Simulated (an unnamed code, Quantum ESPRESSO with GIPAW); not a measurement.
# AlPO4: which site gives which 27Al line?

The values are calculated: DFT, PBEsol, plane-wave PAW (pslibrary 1.0.0 recipes), scalar-relativistic, GIPAW shieldings (Quantum ESPRESSO with GIPAW, a patched development version); field gradients by the unnamed code. Shieldings are without the macroscopic shape term, which is common to all sites.

```cif
data_structure
_symmetry_space_group_name_H-M 'P 1'
_symmetry_Int_Tables_number 1
_cell_length_a 9.7096
_cell_length_b 9.7096
_cell_length_c 9.7096
_cell_angle_alpha 60.000
_cell_angle_beta 60.000
_cell_angle_gamma 60.000
_cell_volume 647.28
loop_
_atom_site_label
_atom_site_type_symbol
_atom_site_fract_x
_atom_site_fract_y
_atom_site_fract_z
_atom_site_occupancy
P1 P 0.50000 0.50000 0.50000 1
P2 P 0.13524 0.59427 0.13524 1
P3 P 0.59427 0.13524 0.13524 1
P4 P 0.13524 0.13524 0.13524 1
P5 P 0.13524 0.13524 0.59427 1
Al6 Al 0.36387 0.36387 0.90839 1
Al7 Al 0.90839 0.36387 0.36387 1
Al8 Al 0.36387 0.36387 0.36387 1
Al9 Al 0.36387 0.90839 0.36387 1
Al10 Al 0.00000 0.00000 0.00000 1
O11 O 0.53373 0.24210 0.98207 1
O12 O 0.43597 0.43597 0.69209 1
O13 O 0.69209 0.43597 0.43597 1
O14 O 0.43597 0.43597 0.43597 1
O15 O 0.53373 0.24210 0.24210 1
O16 O 0.43597 0.69209 0.43597 1
O17 O 0.53373 0.98207 0.24210 1
O18 O 0.24210 0.24210 0.53373 1
O19 O 0.24210 0.53373 0.24210 1
O20 O 0.98207 0.53373 0.24210 1
O21 O 0.24210 0.53373 0.98207 1
O22 O 0.24210 0.98207 0.24210 1
O23 O 0.07176 0.78473 0.07176 1
O24 O 0.98207 0.24210 0.24210 1
O25 O 0.07176 0.07176 0.07176 1
O26 O 0.78473 0.07176 0.07176 1
O27 O 0.07176 0.07176 0.78473 1
O28 O 0.24210 0.24210 0.98207 1
O29 O 0.24210 0.98207 0.53373 1
O30 O 0.98207 0.24210 0.53373 1
```

The cell is a computed entry of the Materials Project; it need not be the form that is stable at ambient conditions. The coordinates shown are those after relaxation (atoms relaxed).

The Al sites:

| site | atom no. | atoms in cell | site symmetry | surroundings | bonds (Å) |
| --- | --- | --- | --- | --- | --- |
| Al(1) | 6 | 4 | 3m | AlO4 | 1.71 to 1.74 |
| Al(2) | 10 | 1 | -43m | AlO4 | 1.707 |

The lines, in order of position:

| line | σ_iso (ppm) | relative area | span (ppm) | skew | \|C_Q\| (MHz) | η_Q |
| --- | --- | --- | --- | --- | --- | --- |
| A | 526.5 | 1 | 0.0 | - | 0.00 | 0.00 |
| B | 518.1 | 4 | 17.6 | 1.00 | 1.94 | 0.00 |

Simulated spectrum: 27Al fast MAS, 9.4 T (104.4 MHz), central transition to second order, lines broadened by 1 ppm; the axis counts ppm from the isotropic position of the most shielded site, as −Δσ; rigid lattice, with dipolar and J couplings and satellite transitions left out.

(offset (ppm), intensity): (12.0, 0.00), (11.5, 0.00), (11.0, 0.01), (10.5, 0.01), (10.0, 0.01), (9.5, 0.02), (9.0, 0.03), (8.5, 0.10), (8.0, 0.46), (7.5, 0.96), (7.3, 1.00), (7.1, 0.94), (6.6, 0.80), (6.1, 0.80), (5.6, 0.87), (5.5, 0.87), (5.1, 0.64), (4.6, 0.27), (4.1, 0.14), (3.6, 0.10), (3.1, 0.05), (2.6, 0.02), (2.1, 0.02), (1.6, 0.02), (1.1, 0.05), (0.6, 0.25), (0.1, 0.63), (0.0, 0.67), (-0.4, 0.45), (-0.9, 0.10), (-1.3, 0.02), (-1.9, 0.01), (-2.4, 0.01), (-2.8, 0.00), (-3.3, 0.00), (-3.8, 0.00), (-4.3, 0.00)

Most prominent maxima (ppm: height): 7.3: 1.00, 5.6: 0.87, 0.0: 0.67.

**Question.** Which site gives which line?

The calculated assignment is A is Al(2) (AlO4); B is Al(1) (AlO4). The areas settle A and B, whose multiplicities are unique.

Measured cost of this study's runs, whether or not they are used above (PBEsol, AlPO4, 30 atoms, k-mesh 2×2×2), on shared hosts:

| program | run | cutoff | hardware | wall time |
| --- | --- | --- | --- | --- |
| unnamed code | SCF and fields at the nuclei | 420 eV | 8 threads of Arm Neoverse N1 | 6 s |

Each time is that of one step. Some steps read the files of earlier runs, which need not all be listed here.

[Banner, clock, file and message-heading lines were taken out of the pw.x and gipaw.x logs.]

[Logs are printed without paths, hosts, clocks, repeated set-up lines and the standing remarks that a program may print on its own settings, such as how far it seeks lower states.]

[Hosts, paths, dates, database ids (printed as entryN), source tags and the programs' standing remarks are cut or masked in the printed files.]

[This study's Quantum ESPRESSO runs used a patched development version (8.0dev).]
